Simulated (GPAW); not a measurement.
# Optical spectrum of Te2Pt (Moncheite), level by level, part 2 of 2

Aim: to see which settings the spectrum of Te2Pt (Moncheite) depends on, and what each costs. The cell comes from an older database entry, whose edges can differ from later determinations, mostly by under a per cent.

GPAW 26.7.0; DFT, PBE, plane-wave PAW (GPAW data sets), scalar-relativistic, RPA, optical limit.

So far. Step 2 (Ground state): There are states at the Fermi level within the smearing, so the occupations stay smeared and the carriers get a Drude term.

The database entry behind the starting cell differs from later determinations by our own check (about 0.4 % short, ideal inner coordinate), so it need not match the best structure at ambient conditions.

## 6. Carrier damping, 0.01 eV (continued)

The Im ε has structure finer than the step of the table below, so its rows give means over 0.5 eV, whole bins alone (the curve runs from 0.305 to 25.0 eV). Peaks (eV: height): base run 0.75: 66.9; carrier damping, 0.01 eV 0.75: 60.1.

The runs together. The Im ε by photon energy; means over each step:

```
photon energy (eV)  base run  carrier damping, 0.01 eV
               1.0      42.5                      39.2
               1.5      30.7                      29.8
               2.0      27.9                      27.5
               2.5      16.3                      16.1
               3.0      10.3                      10.2
               3.5      7.36                      7.29
               4.0      6.96                      6.92
               4.5      7.02                      6.99
               5.0      6.61                      6.58
               5.5      6.28                      6.26
               6.0      6.75                      6.74
               6.5      6.38                      6.37
               7.0      5.90                      5.89
               7.5      4.46                      4.45
               8.0      3.29                      3.28
               8.5      2.80                      2.79
               9.0      2.71                      2.71
               9.5      2.84                      2.84
              10.0      2.98                      2.98
              10.5      2.69                      2.69
              11.0      2.33                      2.33
              11.5      1.95                      1.95
              12.0      1.70                      1.70
              12.5      1.45                      1.45
              13.0      1.39                      1.39
              13.5      1.20                      1.20
              14.0      1.16                      1.16
              14.5      1.17                      1.17
              15.0      1.03                      1.03
              15.5     0.900                     0.900
              16.0     0.866                     0.866
              16.5     0.716                     0.715
              17.0     0.643                     0.642
              17.5     0.605                     0.604
              18.0     0.556                     0.556
              18.5     0.461                     0.461
              19.0     0.435                     0.434
              19.5     0.396                     0.396
              20.0     0.384                     0.383
              20.5     0.366                     0.366
              21.0     0.347                     0.346
              21.5     0.341                     0.340
              22.0     0.311                     0.311
              22.5     0.297                     0.297
              23.0     0.270                     0.270
              23.5     0.247                     0.247
              24.0     0.236                     0.235
              24.5     0.216                     0.216
```

The centre of weight of the strongest loss peak stays at 20.8 eV, at about the same cost with the bands' step included (this step alone took 33 s, against 33 s). The two runs hold different numbers of directions, so their times don't compare closely.

## 7. ALDA kernel

ALDA on top of RPA lets exchange and correlation respond too.

This step: DFT, PBE, plane-wave PAW (GPAW data sets), scalar-relativistic, linear-response TDDFT with the ALDA kernel, optical limit (GPAW 26.7.0).

The input, df.py:

```python
from gpaw.response.df import DielectricFunction

df = DielectricFunction('full.gpw', frequencies={'type': 'nonlinear', 'domega0': 0.03, 'omega2': 8},
                        ecut=50,
                        eta=0.1,
                        nbands=50,
                        rate=0.1,
                        txt='df.txt')
for direction in ['x']:
    df.get_dielectric_function(xc='ALDA', direction=direction, filename=f'df_{direction}.csv')
```

The run is started by

```sh
$ OMP_NUM_THREADS=1 python df.py
```

Numbers of over 12 decimals in the logs are rounded to 6 here.

Output:

```text
Using integrator: PointIntegrator
NonLinearFrequencyDescriptor(from 0.000 to 85.358 eV, 526 points)
Nonperiodic BCs:  [False False False]
Using integrator: PointIntegrator
NonLinearFrequencyDescriptor(from 0.000 to 85.358 eV, 526 points)
Nonperiodic BCs:  [False False False]
Using integrator: PointIntegrator

Calculating chi0 body with:
    Ground state adapter containing:
    Number of spins: 1
    Number of kpoints: 1152
    Number of irreducible kpoints: 131
    Number of completely occupied states: 11
    Number of partially occupied states: 16

[...]
Integral kind: spectral function wings

Calculating drude chi0 with:
    Number of frequency points:526
    Plasma frequency decay rate: 0.1 eV

    Ground state adapter containing:
    Number of spins: 1
    Number of kpoints: 1152
    Number of irreducible kpoints: 131
    Number of completely occupied states: 11
    Number of partially occupied states: 16

Symmetries of q_c:
    Direct symmetries (Uq -> q): 12
    Indirect symmetries (TUq -> q): 0
In total 12 allowed symmetries.

131 groups of equivalent kpoints. 88.628472% reduction.

Integral kind: intraband
Plasma frequency:
[[4.05-0.j 0.  +0.j 0.  +0.j]
 [0.  +0.j 4.05-0.j 0.  +0.j]
 [0.  +0.j 0.  -0.j 3.64-0.j]]
```

The job ended after 44 s (1 thread of Arm Neoverse V2, shared host; peak memory 0.81 GiB).

The Im ε has structure finer than the step of the table below, so its rows give means over 0.5 eV, whole bins alone (the curve runs from 0.305 to 25.0 eV). Peaks (eV: height): base run 0.75: 66.9; ALDA kernel 0.72: 67.8.

The runs together. Table of Im ε by photon energy; means over each step:

```
photon energy (eV)  base run  ALDA kernel
               1.0      42.5         43.1
               1.5      30.7         31.4
               2.0      27.9         28.5
               2.5      16.3         16.5
               3.0      10.3         10.4
               3.5      7.36         7.44
               4.0      6.96         7.07
               4.5      7.02         7.10
               5.0      6.61         6.69
               5.5      6.28         6.41
               6.0      6.75         6.91
               6.5      6.38         6.51
               7.0      5.90         6.02
               7.5      4.46         4.50
               8.0      3.29         3.34
               8.5      2.80         2.87
               9.0      2.71         2.80
               9.5      2.84         2.95
              10.0      2.98         3.09
              10.5      2.69         2.74
              11.0      2.33         2.34
              11.5      1.95         1.96
              12.0      1.70         1.71
              12.5      1.45         1.47
              13.0      1.39         1.42
              13.5      1.20         1.22
              14.0      1.16         1.19
              14.5      1.17         1.18
              15.0      1.03         1.02
              15.5     0.900        0.890
              16.0     0.866        0.853
              16.5     0.716        0.704
              17.0     0.643        0.636
              17.5     0.605        0.596
              18.0     0.556        0.543
              18.5     0.461        0.451
              19.0     0.435        0.425
              19.5     0.396        0.389
              20.0     0.384        0.382
              20.5     0.366        0.362
              21.0     0.347        0.341
              21.5     0.341        0.332
              22.0     0.311        0.300
              22.5     0.297        0.286
              23.0     0.270        0.256
              23.5     0.247        0.236
              24.0     0.236        0.224
              24.5     0.216        0.206
```

## 8. Outcome

| Property | Result |
| --- | --- |
| centre of weight of the strongest loss peak in the window, first axis | 20.8 eV |

In words: The centre of weight of the loss peak changes by under 1 % in “carrier damping, 0.01 eV”. The carriers' damping of 0.1 eV is typed, not computed; it shapes the response at the lowest energies. Spin-orbit coupling is left out although heavy atoms are present. In this version of GPAW the matrix elements of the optical limit are incomplete, which can lower ε − 1 by up to a tenth where first-row anions or d states rule, and shift it by more in d metals. GPAW's carrier term has the form −ωp²/(ω + i·rate)², which damps like twice the rate and fails at low energy, so the curves leave the lowest energies out. In the base run the sum runs over mesh points 0.15 Å⁻¹ apart with no interpolation, so peaks are partly noise of the mesh, and the Drude plasma energy, a sum over the Fermi surface, isn't converged.

[Machine, clock and banner lines and Python warnings are left out of the logs.]

[Logs are printed without paths, hosts, clocks, repeated set-up lines and the standing remarks that a program may print on its own settings, such as how far it seeks lower states.]

[Hosts, paths, dates, database ids (printed as entryN), source tags and the programs' standing remarks are cut or masked in the printed files.]
